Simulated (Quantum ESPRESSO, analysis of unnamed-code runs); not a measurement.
# BP (F-43m):H_P (+1), modes by finite differences (Quantum ESPRESSO)

Aim: the highest vibrational modes at H_P in BP (F-43m), charge +1, from forces under small displacements. Model: a cell of 54 host atoms with 1 P taken out and 1 H put in.

Program: Quantum ESPRESSO 7.5. Level of theory: Quantum ESPRESSO plane-wave DFT, PBE, PseudoDojo 0.4.1 SR PBE standard potentials; relaxation and finite-displacement force constants of a defect supercell. Results are calculated unless marked as measured.

**1. Starting point**

The cell holds 54 atoms: 27 B, 26 P and 1 H. Its edges and angles: a = 9.646 Å, b = 9.646 Å, c = 9.646 Å, α = 60.0°, β = 60.0°, γ = 60.0°. It derives from BP. Nearest the centre at fractional (0.250, 0.583, 0.583): H10 at 0.04 Å, B17 at 1.82 Å, B29 at 1.93 Å, B33 at 1.94 Å, B35 at 2.04 Å, P16 at 3.20 Å, P26 at 3.20 Å, P6 at 3.21 Å. The cell carries charge +1.

The host's cell was relaxed beforehand at this level; the supercell's shortest repeat is 9.6 Å, and it is sampled at the zone centre.

**2. Relaxation**

Harmonic modes want a structure without forces; the start is slightly displaced and has no symmetry.

The input, pw.in:

```
&CONTROL
  calculation = 'relax'
  prefix = 'pwscf'
  outdir = './tmp'
  pseudo_dir = './pseudo'
  tprnfor = .true.
  disk_io = 'low'
  nstep = 90
  forc_conv_thr = 0.00047
  etot_conv_thr = 0.0001
/
&SYSTEM
  ibrav = 0
  nat = 54
  ntyp = 3
  ecutwfc = 76
  nbnd = 114
  occupations = 'smearing'
  smearing = 'fd'
  degauss = 0.00073499
  nspin = 2
  starting_magnetization(1) = 0.1667
  starting_magnetization(2) = 0.1
  starting_magnetization(3) = 0.5
  tot_magnetization = 1
  tot_charge = 1
  nosym = .true.
/
&ELECTRONS
  conv_thr = 5d-08
  electron_maxstep = 100
  mixing_beta = 0.3
/
&IONS
  ion_dynamics = 'bfgs'
/
ATOMIC_SPECIES
B     10.8100 B.upf
P     30.9738 P.upf
H      1.0080 H.upf
CELL_PARAMETERS angstrom
   0.0000000000    6.8208018417    6.8208018417
   6.8208018417    0.0000000000    6.8208018417
   6.8208018417    6.8208018417    0.0000000000
ATOMIC_POSITIONS crystal
B      0.0000257054   -0.0006285770    0.0006312823
P      0.2493889368    0.2484302788    0.2496111717
B      0.0008663187   -0.0019487571    0.3354143556
P      0.2516133044    0.2491715454    0.5827972675
B     -0.0011711975    0.0011068682    0.6657916208
P      0.2472542083    0.2517394238    0.9164563223
B     -0.0013525353    0.3306356079   -0.0014833580
P      0.2491631215    0.5847667642    0.2480495673
B     -0.0031452773    0.3309438661    0.3360675205
H      0.2533179801    0.5812612733    0.5794820477
B      0.0000812185    0.3311001997    0.6655347947
P      0.2511679725    0.5803894670    0.9178317746
B      0.0003665014    0.6650167375    0.0015784089
P      0.2503144218    0.9164925108    0.2499285059
B      0.0029248975    0.6667300324    0.3305758800
P      0.2527774023    0.9141517424    0.5824458468
B      0.0187156147    0.6563326879    0.6699471815
P      0.2520347623    0.9159001341    0.9147957771
B      0.3342186857   -0.0010316343    0.0006164731
P      0.5834384670    0.2484089804    0.2530584004
B      0.3327404656    0.0008727507    0.3329073159
P      0.5837860260    0.2491158420    0.5816066667
B      0.3321490118   -0.0017263211    0.6703695088
P      0.5827276047    0.2462240888    0.9186950361
B      0.3351178353    0.3343132020   -0.0019984510
P      0.5818102061    0.5840459051    0.2508035342
B      0.3348130346    0.3309123389    0.3352041093
P      0.5839221560    0.5824789178    0.5835199087
B      0.3282296204    0.3383103588    0.6595203483
P      0.5858214545    0.5822814550    0.9167430412
B      0.3337211049    0.6655314693    0.0010821018
P      0.5828119758    0.9184709724    0.2505094831
B      0.3330549708    0.6483819172    0.3374237116
P      0.5842469991    0.9137739206    0.5817500757
B      0.3402000882    0.6506544711    0.6844827498
P      0.5847873715    0.9162968411    0.9156643436
B      0.6674066149    0.0008048767   -0.0011928209
P      0.9148713153    0.2516212194    0.2495221381
B      0.6657540917    0.0014840014    0.3319269332
P      0.9188908580    0.2481996868    0.5832468673
B      0.6657881651    0.0006176602    0.6662454053
P      0.9180182438    0.2494463638    0.9128269492
B      0.6680181343    0.3281419290    0.0005103556
P      0.9157614456    0.5859516765    0.2490458421
B      0.6662063424    0.3365407292    0.3304139194
P      0.9147078482    0.5846897675    0.5851474366
B      0.6669781785    0.3354377840    0.6642106438
P      0.9163350397    0.5819203786    0.9168857180
B      0.6673323698    0.6687654537   -0.0034756187
P      0.9179128550    0.9154497812    0.2508780230
B      0.6664549839    0.6656463145    0.3328265846
P      0.9159154929    0.9167582661    0.5832592372
B      0.6691140911    0.6678567710    0.6624448630
P      0.9166165982    0.9174585680    0.9143986195
K_POINTS gamma
```

Launch:

```bash
> OMP_NUM_THREADS=1 mpirun -n 4 pw.x -in pw.in > pw.out
```

The log of the run:

```text
[shortened: banners, details of potentials and solvers, and blank lines are left out]
     gamma-point specific algorithms are used
     bravais-lattice index     =            0
     lattice parameter (alat)  =      18.2284  a.u.
     unit-cell volume          =    4282.8503 (a.u.)^3
     number of atoms/cell      =           54
     number of atomic types    =            3
     number of electrons       =       211.00 (up: 106.00, down: 105.00)
     number of Kohn-Sham states=          114
     kinetic-energy cutoff     =      76.0000  Ry
     charge density cutoff     =     304.0000  Ry
     scf convergence threshold =      5.0E-08
     mixing beta               =       0.3000
     number of iterations used =            8  plain     mixing
     energy convergence thresh.=      1.0E-04
     force convergence thresh. =      4.7E-04
     Exchange-correlation= PBE
                           (   1   4   3   4   0   0   0)
     nstep                     =           90
     crystal axes: (cart. coord. in units of alat)
               a(1) = (   0.000000   0.707107   0.707107 )
               a(2) = (   0.707107   0.000000   0.707107 )
               a(3) = (   0.707107   0.707107   0.000000 )
     PseudoPot. # 1 for B  read from file:
     B.upf
     Pseudo is Norm-conserving + core correction, Zval =  3.0
     PseudoPot. # 2 for P  read from file:
     P.upf
     Pseudo is Norm-conserving + core correction, Zval =  5.0
     PseudoPot. # 3 for H  read from file:
     H.upf
     Pseudo is Norm-conserving, Zval =  1.0
     atomic species   valence    mass     pseudopotential
     B                 3.00    10.81000     B ( 1.00)
     P                 5.00    30.97380     P ( 1.00)
     H                 1.00     1.00800     H ( 1.00)
     Starting magnetic structure
     atomic species   magnetization
     B               0.167
     P               0.100
     H               0.500
     No symmetry found
     site n.     atom                  positions (alat units)
         1        B      tau(   1) = (   0.0000019   0.0004646  -0.0004263  )
         2        P      tau(   2) = (   0.3521685   0.3528464   0.3520113  )
         3        B      tau(   3) = (   0.2357958   0.2377863  -0.0007654  )
         4        P      tau(   4) = (   0.5882908   0.5900174   0.3541084  )
[...]
number of k points=     1  Fermi-Dirac smearing, width (Ry)=  0.0007
                       cart. coord. in units 2pi/alat
        k(    1) = (   0.0000000   0.0000000   0.0000000), wk =   1.0000000
     Dense  grid:   191760 G-vectors     FFT dimensions: ( 108, 108, 108)
     Generating pointlists ...
     new r_m :   0.0787 (alat units)  1.4346 (a.u.) for type    1
     new r_m :   0.0787 (alat units)  1.4346 (a.u.) for type    2
     new r_m :   0.0791 (alat units)  1.4427 (a.u.) for type    3
     starting charge     211.9896, renormalised to     211.0000
     Self-consistent Calculation
     iteration #  1     ecut=    76.00 Ry     beta= 0.30
     total energy              =    -520.68394232 Ry
     estimated scf accuracy    <       3.91772874 Ry
     total magnetization       =     1.00 Bohr mag/cell
     absolute magnetization    =     2.06 Bohr mag/cell
     iteration #  2     ecut=    76.00 Ry     beta= 0.30
     total energy              =    -520.50947748 Ry
     estimated scf accuracy    <       1.53862867 Ry
     total magnetization       =     1.00 Bohr mag/cell
[...]
[... 261 further cycles ...]
[...]
iteration #  6     ecut=    76.00 Ry     beta= 0.30
     total energy              =    -521.06749322 Ry
     estimated scf accuracy    <          8.9E-10 Ry
     total magnetization       =     1.00 Bohr mag/cell
     absolute magnetization    =     1.23 Bohr mag/cell
     iteration #  7     ecut=    76.00 Ry     beta= 0.30
     Magnetic moment per site  (integrated on atomic sphere of radius R)
     atom   1 (R=0.051)  charge=  0.4524  magn=  0.0008
     atom   2 (R=0.079)  charge=  1.5332  magn=  0.0009
     atom   3 (R=0.051)  charge=  0.4525  magn=  0.0018
     atom   4 (R=0.079)  charge=  1.5373  magn= -0.0007
[...]
End of self-consistent calculation
 ------ SPIN UP ------------
          k = 0.0000 0.0000 0.0000 ( 23916 PWs)   bands (ev):
    -6.4758  -4.6923  -4.6921  -4.6769  -4.6246  -4.6052  -4.6051  -4.5767
    -4.3265  -3.9810  -3.9808  -3.9597  -3.9596  -3.9319  -3.3137  -2.2637
    -2.2220  -2.2218  -2.1557  -2.1553  -2.1452  -2.1299  -2.1289  -2.1052
    -2.0770  -2.0764   0.4607   1.0239   1.0240   1.0334   1.0338   1.0473
[...]
------ SPIN DOWN ----------
          k = 0.0000 0.0000 0.0000 ( 23916 PWs)   bands (ev):
    -6.4584  -4.6642  -4.6639  -4.6617  -4.6138  -4.5931  -4.5930  -4.5607
    -4.3112  -3.9623  -3.9620  -3.9430  -3.9429  -3.9134  -3.2897  -2.2527
    -2.2052  -2.2048  -2.1415  -2.1413  -2.1307  -2.1158  -2.1150  -2.0933
    -2.0636  -2.0629   0.5343   1.0426   1.0431   1.0521   1.0525   1.0560
[...]
the spin up/dw Fermi energies are     9.6292    9.0799 ev
!    total energy              =    -521.06749322 Ry
     estimated scf accuracy    <          1.6E-10 Ry
     smearing contrib. (-TS)   =      -0.00000000 Ry
     internal energy E=F+TS    =    -521.06749322 Ry
     The total energy is F=E-TS. E is the sum of the following terms:
     one-electron contribution =     153.28229821 Ry
     hartree contribution      =      41.29522551 Ry
     xc contribution           =    -175.22295792 Ry
     ewald contribution        =    -540.42205902 Ry
     total magnetization       =     1.00 Bohr mag/cell
     absolute magnetization    =     1.23 Bohr mag/cell
     convergence has been achieved in   7 iterations
     Forces acting on atoms (cartesian axes, Ry/au):
     atom    1 type  1   force =    -0.00009679   -0.00006013   -0.00011675
     atom    2 type  2   force =     0.00016692   -0.00003162    0.00015726
     atom    3 type  1   force =    -0.00007424   -0.00007284   -0.00006043
     atom    4 type  2   force =    -0.00005687    0.00013875   -0.00015695
[...]
Total force =     0.001469     Total SCF correction =     0.000012
     Energy error            =      4.6E-06 Ry
     Gradient error          =      5.1E-04 Ry/Bohr
     number of scf cycles    =  26
     number of bfgs steps    =  25
     energy             old  =    -521.0674886673 Ry
     energy             new  =    -521.0674932247 Ry
     CASE: energy            _new < energy            _old
     new trust radius        =       0.0025810291 bohr
     new conv_thr            =       0.0000000005 Ry
ATOMIC_POSITIONS (crystal)
B               -0.0003647754       -0.0014152729        0.0015361638
P                0.2499911079        0.2481323425        0.2518411993
B                0.0004348504       -0.0017087241        0.3338439165
P                0.2488400175        0.2505315434        0.5833046352
[...]
Generating pointlists ...
     Self-consistent Calculation
     iteration #  1     ecut=    76.00 Ry     beta= 0.30
     total energy              =    -521.06749666 Ry
     estimated scf accuracy    <       0.00000162 Ry
     total magnetization       =     1.00 Bohr mag/cell
     absolute magnetization    =     1.23 Bohr mag/cell
     iteration #  2     ecut=    76.00 Ry     beta= 0.30
     total energy              =    -521.06749666 Ry
     estimated scf accuracy    <       0.00000049 Ry
     total magnetization       =     1.00 Bohr mag/cell
[...]
iteration #  6     ecut=    76.00 Ry     beta= 0.30
     total energy              =    -521.06749672 Ry
     estimated scf accuracy    <          5.7E-10 Ry
     total magnetization       =     1.00 Bohr mag/cell
     absolute magnetization    =     1.23 Bohr mag/cell
     iteration #  7     ecut=    76.00 Ry     beta= 0.30
     Magnetic moment per site  (integrated on atomic sphere of radius R)
     atom   1 (R=0.051)  charge=  0.4524  magn=  0.0008
     atom   2 (R=0.079)  charge=  1.5332  magn=  0.0009
     atom   3 (R=0.051)  charge=  0.4525  magn=  0.0018
     atom   4 (R=0.079)  charge=  1.5373  magn= -0.0007
[...]
End of self-consistent calculation
 ------ SPIN UP ------------
          k = 0.0000 0.0000 0.0000 ( 23916 PWs)   bands (ev):
    -6.4759  -4.6925  -4.6922  -4.6771  -4.6246  -4.6054  -4.6051  -4.5768
    -4.3265  -3.9811  -3.9808  -3.9599  -3.9596  -3.9321  -3.3135  -2.2638
    -2.2221  -2.2220  -2.1558  -2.1554  -2.1455  -2.1300  -2.1290  -2.1051
    -2.0773  -2.0764   0.4611   1.0236   1.0238   1.0331   1.0336   1.0471
[...]
------ SPIN DOWN ----------
          k = 0.0000 0.0000 0.0000 ( 23916 PWs)   bands (ev):
    -6.4585  -4.6643  -4.6641  -4.6619  -4.6139  -4.5932  -4.5929  -4.5609
    -4.3112  -3.9624  -3.9621  -3.9432  -3.9429  -3.9136  -3.2895  -2.2527
    -2.2052  -2.2051  -2.1417  -2.1413  -2.1310  -2.1160  -2.1152  -2.0933
    -2.0638  -2.0630   0.5347   1.0423   1.0428   1.0519   1.0524   1.0558
[...]
the spin up/dw Fermi energies are     9.6297    9.0803 ev
!    total energy              =    -521.06749672 Ry
     estimated scf accuracy    <          1.4E-10 Ry
     smearing contrib. (-TS)   =      -0.00000000 Ry
     internal energy E=F+TS    =    -521.06749672 Ry
     The total energy is F=E-TS. E is the sum of the following terms:
     one-electron contribution =     153.26968849 Ry
     hartree contribution      =      41.30129364 Ry
     xc contribution           =    -175.22344978 Ry
     ewald contribution        =    -540.41502907 Ry
     total magnetization       =     1.00 Bohr mag/cell
     absolute magnetization    =     1.23 Bohr mag/cell
     convergence has been achieved in   7 iterations
     Forces acting on atoms (cartesian axes, Ry/au):
     atom    1 type  1   force =    -0.00009154   -0.00013440   -0.00006483
     atom    2 type  2   force =     0.00016681    0.00002872    0.00003217
     atom    3 type  1   force =    -0.00009860   -0.00001829   -0.00007781
     atom    4 type  2   force =    -0.00011249    0.00017701   -0.00017387
[...]
Total force =     0.001295     Total SCF correction =     0.000013
     Energy error            =      3.5E-06 Ry
     Gradient error          =      3.9E-04 Ry/Bohr
     bfgs converged in  27 scf cycles and  26 bfgs steps
     (criteria: energy <  1.0E-04 Ry, force <  4.7E-04 Ry/Bohr)
     End of BFGS Geometry Optimization
     Final energy             =    -521.0674967210 Ry
Begin final coordinates
ATOMIC_POSITIONS (crystal)
B               -0.0003647754       -0.0014152729        0.0015361638
P                0.2499911079        0.2481323425        0.2518411993
B                0.0004348504       -0.0017087241        0.3338439165
P                0.2488400175        0.2505315434        0.5833046352
[...]
End final coordinates
   JOB DONE.
```

Run time: 45 min. Hardware: 4 MPI ranks of Arm Neoverse N1, shared host; peak memory 1.1 GiB; 3 h of CPU time.

[end of part 1 of 2]

[Logs are printed without paths, hosts, clocks, repeated set-up lines and the standing remarks that a program may print on its own settings, such as how far it seeks lower states.]

[Hosts, paths, dates, database ids (printed as entryN), source tags and the programs' standing remarks are cut or masked in the printed files.]
